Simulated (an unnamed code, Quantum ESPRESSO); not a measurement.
# Bands by layer and vacuum level of monolayer T-MoS2, part 2 of 6

How far below the vacuum do the levels of monolayer T-MoS2 lie, and where along the normal do they sit?

The unnamed code and Quantum ESPRESSO 7.5; DFT, PBE, plane-wave PAW, default files, scalar-relativistic (the session's first sound run).

So far, work function, upper face (eV): step 3 (relaxing the atoms) 5.09.

## 4. Bands by layer (continued)

A(k,E), middle over k along the path and E. Zero: Fermi level.

Values in eV⁻¹, 12 rows by 16 columns, each cell a mean:
```
0.57 0.20 0.13 0.36 0.51 0.50 0.47 0.49 0.41 0.46 0.53 0.30 0.27 0.35 0.34 0.58
0.15 0.65 0.71 0.36 0.19 0.11 0.05 0.07 0.24 0.25 0.13 0.30 0.54 0.52 0.35 0.14
0.71 0.42 0.35 0.50 0.28 0.09 0.05 0.06 0.20 0.49 0.87 0.96 0.83 0.84 0.96 0.81
0.86 0.81 0.57 0.42 0.51 0.48 0.22 0.37 0.50 0.41 0.21 0.13 0.11 0.12 0.27 0.76
0.08 0.13 0.35 0.48 0.42 0.50 1.11 0.74 0.35 0.16 0.08 0.06 0.06 0.20 0.28 0.09
0.04 0.04 0.06 0.13 0.24 0.54 0.30 0.49 0.52 0.58 0.54 0.38 0.27 0.13 0.05 0.04
0.05 0.09 0.15 0.17 0.45 0.30 0.17 0.22 0.31 0.18 0.19 0.25 0.33 0.31 0.13 0.05
0.45 0.37 0.29 0.40 0.37 0.45 0.70 0.55 0.44 0.39 0.29 0.26 0.20 0.20 0.29 0.44
0.27 0.39 0.46 0.34 0.26 0.39 0.27 0.36 0.33 0.29 0.35 0.36 0.38 0.44 0.46 0.28
0.35 0.30 0.40 0.54 0.49 0.13 0.07 0.09 0.29 0.52 0.36 0.22 0.21 0.19 0.20 0.33
0.10 0.13 0.08 0.06 0.13 0.32 0.35 0.34 0.23 0.09 0.15 0.19 0.09 0.11 0.16 0.11
0.02 0.02 0.02 0.02 0.02 0.03 0.05 0.04 0.03 0.02 0.02 0.05 0.13 0.09 0.03 0.02
```
Columns: k along the path (Å⁻¹) from 0 to 3.13; rows upwards: E (eV) from -7.7 to 3.36.

Peaks of A(k,E) at the labelled points: for each region the eleven nearest the zero at most, each over 6 % of that point's highest, and the highest may be left out; weight and spread sum the levels within three half widths or 0.3 eV, so near peaks share levels. Peaks of the spectral function, the first 40 of 54 rows:

```
point  weight on  E (eV)  A (1/eV)  weight near the peak  rms spread of levels (eV)
    K      total    -5.6      4.07                     3                      0.098
    K      total   -3.86     4.452                     3                      0.062
    K      total    0.48     3.542                     3                      0.187
    K      total    0.82     2.326                     3                      0.187
    K      total    3.22     3.217                     2                          0
    K        top    -5.6     1.109                 0.838                      0.101
    K        top   -3.84     1.291                 0.885                      0.066
    K        top    0.46     0.526                 0.363                      0.132
    K        top    3.22     0.526                 0.327                          0
    K     middle   -5.62     0.694                  0.46                      0.074
    K     middle    -3.9     1.134                 0.714                       0.03
    K     middle    0.48     1.949                 1.705                      0.191
    K     middle    0.82     1.367                 1.705                      0.191
    K     middle    3.22     1.509                 0.938                          0
    Γ      total    -6.4     1.628                     1                          0
    Γ      total   -3.82     3.319                     2                          0
    Γ      total   -3.02     1.845                     1                          0
    Γ      total   -0.92     4.885                     3                      0.036
    Γ      total   -0.18     3.537                     2                          0
    Γ      total     3.2     3.283                     2                          0
    Γ        top    -6.4     0.333                 0.205                          0
    Γ        top   -3.82     0.432                 0.248                          0
    Γ        top   -3.02     0.521                 0.305                          0
    Γ        top   -0.94     0.535                 0.291                      0.036
    Γ        top   -0.18     1.241                 0.756                          0
    Γ        top     3.2     1.002                 0.611                          0
    Γ     middle    -6.4     0.681                 0.419                          0
    Γ     middle   -3.82     1.619                 1.002                          0
    Γ     middle   -3.04     0.279                   0.1                          0
    Γ     middle   -0.92     2.467                 1.572                       0.03
    Γ     middle     3.2     0.975                 0.607                          0
    M      total   -5.24      2.05                     2                      0.187
    M      total    -4.9      2.09                     2                      0.187
    M      total   -4.02       1.8                     1                          0
    M      total   -2.84     1.834                     1                          0
    M      total   -2.14     1.939                     2                       0.28
    M      total   -1.58     1.856                     2                       0.28
    M      total    1.14     1.761                     1                          0
    M      total    1.82     1.773                     1                          0
    M        top   -6.96     0.436                 0.264                          0
```

The DOS has structure finer than the step of the table below, so its rows give means over 0.5 eV, whole bins alone (the curve runs from -16.6 to 5.88 eV). Peaks (eV: height): total -13.32: 4.17, -5.53: 6.23, -4.12: 4.25, -2.73: 3.83; S 3p -5.53: 4.02, -4.12: 2.53, -2.92: 2.80, 0.28: 1.41; Mo 4d -5.53: 1.89, 0.68: 1.95, 1.07: 1.98, 1.57: 2.14; S 3s -13.32: 3.20; Mo 5p* 2.58: 0.258, 5.47: 1.68.

* holds the states left over by the projection beside any projected weight of its own. Table of DOS by E, zero at the Fermi level; means over each step; values in states/eV/cell:

```
E (eV)   total     S 3p    Mo 4d     S 3s   Mo 5p*    Mo 5s
 -15.5       0        0        0        0        0   1.4e-6
 -15.0   0.130  0.00192   2.5e-4   0.0727   1.8e-4   0.0546
 -14.5   0.475   0.0122  0.00211    0.284  0.00217    0.174
 -14.0   0.727   0.0255   0.0166    0.516  0.00653    0.162
 -13.5    2.89   0.0764    0.354     2.28   0.0237    0.145
 -13.0    2.70   0.0587    0.359     2.18   0.0203   0.0766
 -12.5    1.08   0.0189   0.0614    0.977   0.0118   0.0121
 -12.0  3.7e-4   5.4e-6   8.0e-6   3.5e-4   4.4e-6   8.4e-7
 -11.5       0        0        0        0        0        0
 -11.0       0        0        0        0        0        0
 -10.5       0        0        0        0        0        0
 -10.0       0        0        0        0        0        0
  -9.5       0        0        0        0        0        0
  -9.0       0        0        0        0        0        0
  -8.5       0        0        0        0        0        0
  -8.0       0        0        0        0        0        0
  -7.5  1.9e-4   1.1e-4   5.9e-5        0   1.9e-6   1.6e-5
  -7.0   0.300    0.179   0.0915  0.00242  0.00335   0.0235
  -6.5   0.884    0.521    0.271   0.0218   0.0112   0.0590
  -6.0    1.53    0.897    0.483   0.0525   0.0216   0.0775
  -5.5    3.76     2.45     1.11   0.0741   0.0719   0.0524
  -5.0    1.87     1.12    0.611   0.0639   0.0345   0.0433
  -4.5    2.90     1.73    0.902    0.154   0.0573   0.0558
  -4.0    3.67     2.09     1.37    0.130   0.0561   0.0227
  -3.5    2.30     1.31    0.856   0.0778   0.0411   0.0158
  -3.0    2.39     1.86    0.384   0.0770   0.0587   0.0123
  -2.5    2.36     1.67    0.555   0.0721   0.0479   0.0123
  -2.0    1.57     1.01    0.501   0.0248   0.0305  0.00456
  -1.5    1.13    0.618    0.477   0.0103   0.0230  0.00242
  -1.0    1.94    0.740     1.15   0.0151   0.0364  0.00250
  -0.5   0.874    0.385    0.472  0.00172   0.0140  0.00213
   0.0    1.69    0.843    0.802  0.00736   0.0261  0.00875
   0.5    2.47    0.993     1.41   0.0122   0.0365   0.0191
   1.0    2.04    0.432     1.55  0.00597   0.0224   0.0272
   1.5    1.99    0.347     1.56  0.00238   0.0248   0.0568
   2.0   0.750    0.212    0.476   0.0121   0.0386   0.0110
   2.5    2.29    0.896     1.11    0.105    0.172  0.00939
   3.0    2.19     1.08    0.949   0.0521    0.112  0.00234
   3.5    1.10    0.483    0.499   0.0561   0.0634  0.00249
   4.0    1.84    0.661    0.800    0.138    0.184   0.0601
   4.5   0.347   0.0524   0.0631   0.0180    0.189   0.0245
   5.0   0.779  0.00856  0.00966   0.0123    0.725   0.0239
   5.5    1.30   0.0280   0.0231   0.0153     1.19   0.0476
```

This run's widths, added to any smearing of the DOS itself: Gaussian 0.3 eV, Lorentzian 0.1 eV plus 0.08 an eV of depth. Table of intensity by binding energy, zero at the Fermi level; values in % of the maximum within 13 eV:

```
binding energy (eV)  21.2 eV  40.8 eV  1486.7 eV  2150 eV  5950 eV
                 -1     1.73     1.83       1.77     1.38    0.710
                  0     24.5     27.3       21.5     15.9     5.85
                  1     73.1     86.7       65.0     48.1     17.5
                  2     51.5     47.2       44.5     33.1     13.4
                  3     66.5     52.5       58.5     44.2     20.0
                  4     99.7     99.7       91.9     69.8     31.1
                  5     68.0     64.5       62.4     47.5     21.9
                  6     50.5     47.8       46.5     35.5     16.9
                  7     14.3     13.9       14.1     11.0     5.86
                  8     3.39     3.81       4.85     4.11     2.88
                  9     1.66     2.51       4.24     3.89     3.30
                 10     1.02     2.58       5.64     5.44     5.10
                 11    0.698     4.09       10.6     10.5     10.3
                 12        -     11.6       33.3     33.3     33.3
                 13        -     36.5        102      102      102
                 14        -     21.1       62.5     62.9     64.2
                 15        -     6.72       21.1     21.3     22.3
                 16        -     2.64       7.75     7.79     7.98
```

Maxima picked by a test of local sharpness, so broad peaks and shoulders can be missing; peaks within 0.45 eV of a curve's cut are left out. Valence peaks, by row:

```
photon energy (eV)  binding energy (eV)  height (% of the maximum within 13 eV)  main shell  its share (%)
              21.2                  5.5                                   78.31       Mo 4d          53.98
              21.2                    4                                     100       Mo 4d          60.38
              21.2                 2.75                                    75.7        S 3p          56.18
              21.2                 1.85                                   53.21       Mo 4d          57.31
              21.2                  1.1                                   76.08       Mo 4d          75.91
              21.2                  0.1                                   28.47       Mo 4d           71.3
              40.8                 13.2                                   38.18        S 3s          60.27
              40.8                  5.5                                   71.99       Mo 4d          85.19
              40.8                    4                                     100       Mo 4d          87.53
              40.8                  2.7                                   60.89       Mo 4d          79.59
              40.8                  1.8                                   50.69       Mo 4d          87.77
              40.8                 1.05                                   89.54       Mo 4d          94.49
              40.8                  0.1                                   31.68       Mo 4d          92.93
              1487                 13.2                                   105.7        S 3s          89.23
              1487                  5.5                                   69.66       Mo 4d          55.95
              1487                 4.05                                   92.39       Mo 4d          59.72
              1487                 2.75                                   66.66       Mo 4d          45.71
              1487                 1.85                                   45.81       Mo 4d          61.34
              1487                 1.05                                   67.48       Mo 4d          79.67
              1487                  0.1                                   24.88       Mo 4d          75.19
              2150                 13.2                                   105.6        S 3s          91.47
              2150                  5.5                                   52.48       Mo 4d          54.95
              2150                 4.05                                   70.21       Mo 4d          58.15
              2150                 2.75                                   50.28       Mo 4d          44.84
              2150                 1.85                                   33.95       Mo 4d          61.24
              2150                 1.05                                   49.98       Mo 4d           79.6
              2150                  0.1                                   18.38       Mo 4d          75.31
              5950                 13.2                                   105.6        S 3s          95.05
              5950                  5.5                                   23.11       Mo 4d          41.62
              5950                 4.15                                   31.68       Mo 4d          41.52
              5950                 2.75                                   22.65       Mo 4d           33.2
              5950                  1.1                                   18.17       Mo 4d          72.24
              5950                  0.1                                   6.735       Mo 4d          68.55
```

From the Fermi level. Planar mean, electrostatic potential against z:

z (Å), planar mean, electrostatic potential (eV) and a bar from the least value:
```
      0.0        5.1 ##############################
      0.5        5.1 ##############################
      1.0        5.1 ##############################
      1.5        5.1 ##############################
      2.0        5.1 ##############################
      2.5        5.1 ##############################
      3.0        5.1 ##############################
      3.5        5.1 ##############################
      4.0        5.1 ##############################
      4.5        5.1 ##############################
      5.0        5.1 ##############################
      5.5        5.0 ##############################
      6.0        4.5 #############################
      6.5        2.4 ###########################
      7.0       -5.2 #################
      7.5       -8.5 #############
      8.0       -7.0 ###############
      8.5      -11.9 #########
      9.0      -19.4 
      9.5      -13.1 ########
     10.0       -6.8 ################
     10.5       -8.5 #############
     11.0       -6.0 ################
     11.5        1.8 ##########################
     12.0        4.4 #############################
     12.5        4.9 ##############################
     13.0        5.1 ##############################
     13.5        5.1 ##############################
     14.0        5.1 ##############################
     14.5        5.1 ##############################
     15.0        5.1 ##############################
     15.5        5.1 ##############################
     16.0        5.1 ##############################
     16.5        5.1 ##############################
     17.0        5.1 ##############################
     17.5        5.1 ##############################
```

The intensity has structure finer than the step of the table below, so its rows give means over 1 eV, whole bins alone (the curve runs from -16.6 to 1.38 eV). Peaks (eV: height): S K-beta -4.1: 100.0; S K-beta, E along x -3.9: 94.5; S K-beta, E along y -3.9: 94.5; S K-beta, E along z -4.3: 119, -2.8: 134; S L2,3 -13.2: 99.8.

Shapes are the site's partial DOS without matrix elements, which overweights lines from ligand s bands. The intensity by emission energy less the core level's binding energy, zero at the Fermi level; means over each step; values in % of the unpolarised maximum:

```
emission energy less the core level's binding energy (eV)  S K-beta  S K-beta, E along x  S K-beta, E along y  S K-beta, E along z  S L2,3  Mo L-beta2
                                                      -16     0.823                0.816                0.816                0.835    7.09        4.46
                                                      -15      1.31                 1.31                 1.31                 1.32    20.0        7.30
                                                      -14      2.28                 2.33                 2.33                 2.17    59.8        12.4
                                                      -13      2.75                 2.72                 2.72                 2.81    90.2        15.1
                                                      -12      2.14                 2.08                 2.08                 2.24    34.0        11.7
                                                      -11      2.13                 2.14                 2.14                 2.10    9.65        9.06
                                                      -10      2.79                 2.87                 2.87                 2.64    4.44        9.25
                                                       -9      4.34                 4.56                 4.56                 3.89    2.62        12.1
                                                       -8      8.50                 9.34                 9.34                 6.83    1.85        19.4
                                                       -7      24.2                 27.9                 27.9                 17.0    2.06        36.5
                                                       -6      62.4                 67.5                 67.5                 52.1    4.52        64.6
                                                       -5      87.3                 83.3                 83.3                 95.3    7.08        88.5
                                                       -4      96.7                 91.0                 91.0                  108    9.32        98.3
                                                       -3      93.7                 81.0                 81.0                  119    6.56        85.6
                                                       -2      68.3                 61.9                 61.9                 80.9    3.02        77.4
                                                       -1      42.1                 38.9                 38.9                 48.0    1.34        73.1
                                                        0      18.9                 17.2                 17.2                 19.2   0.472        45.4
```

Sums over each group's atoms; left-over states aren't shared out by site. Site centres, by row:

```
  group  element  shell  occupied states  centre of occupied part (eV)  centre up to the window's top (eV)
layer 1        S     3s            1.773                        -12.27                              -11.35
layer 1        S     3p            4.258                        -3.883                              -2.366
layer 2       Mo     5s           0.5075                        -10.57                              -7.333
layer 2       Mo     4d            5.149                        -4.199                              -1.376
layer 3        S     3s            1.773                        -12.27                              -11.35
layer 3        S     3p            4.258                        -3.883                              -2.366
```

The spectra weight each projected shell by its atomic cross section (Dirac–Hartree–Slater) and angular factor, for linear light with the analyser at 30° from the polarisation. Broadening, on top of any smearing of the DOS itself: a Gaussian of 0.3 eV and a Lorentzian of 0.1 eV plus 0.08 times the binding energy (full widths), Fermi edge at 300 K. Each atom is damped by exp[−depth/(λ cos θ)], θ = 60° from the normal, λ from the universal curve. Curves are cut 10 eV under the photon energy, above any shell that the free atom's threshold puts out of reach, or at the lower edge of the window: 11.2 eV at 21.2 eV, 16.6 eV at 40.8 eV, 16.6 eV at 1486.7 eV, 16.6 eV at 2150 eV and 16.6 eV at 5950 eV. A star in tables and legends marks shells that hold the states left over by the projection (1.1 % of the filled ones), a stand-in for orbitals that the files don't project on. Dipole terms alone, which is rough above 3 keV; no background, satellites or final-state effects.

How the area divides among the shells (%):

```
shell  21.2 eV  40.8 eV  1486.7 eV  2150 eV  5950 eV
 S 3s      0.0     12.5       40.3     48.4     71.5
 S 3p     41.7      9.2       19.1     15.6      7.6
Mo 5s      0.0      0.2        1.3      1.8      4.4
Mo 4d     58.2     78.1       39.1     33.9     16.1
```

Cross sections used, in Mb an electron:

```
shell  21.2 eV  40.8 eV  1486.7 eV  2150 eV  5950 eV
 S 3s        -     0.21     9.8e-4   4.3e-4   3.4e-5
 S 3p      1.1     0.14     2.5e-4   8.0e-5   2.5e-6
Mo 5s    0.022    0.027     2.2e-4   1.1e-4   1.5e-5
Mo 4d      5.0      1.6     8.4e-4   2.7e-4   8.0e-6
```

Wall times in the study that this comes from, which may hold more runs than are used here (MoS2, 3 atoms), on shared hosts:

| program | run | level | k-mesh | cutoff | hardware | wall time |
| --- | --- | --- | --- | --- | --- | --- |
| unnamed code | relaxation of atoms | PBE+D3(BJ) | 12×12×1 | 420 eV | 8 threads of Arm Neoverse V1 | 2 s |
| unnamed code | SCF, states at listed k-points, fields at the nuclei and DOS | PBE | 12×12×1 | 420 eV | 8 threads of Arm Neoverse V1 | 2.3 s |
| unnamed code | SCF and bands | PBE, spin-orbit | 12×12×1 | 420 eV | 8 threads of Arm Neoverse V1 | 19 s |
| unnamed code | SCF | PBE | 8×8×8 | 420 eV | 2 threads of Arm Neoverse V2 | 1.3 s |

Each time is that of one step. Some steps read the files of earlier runs, which need not all be listed here.

(Continued in part 3 of 6.)

[Logs are printed without paths, hosts, clocks, repeated set-up lines and the standing remarks that a program may print on its own settings, such as how far it seeks lower states.]

[Hosts, paths, dates, database ids (printed as entryN), source tags and the programs' standing remarks are cut or masked in the printed files.]

[Maps of the electrostatic potential energy from the unnamed code leave out the sawtooth potential of an applied field or a dipole correction, so their vacuum need not be flat; work functions include it.]
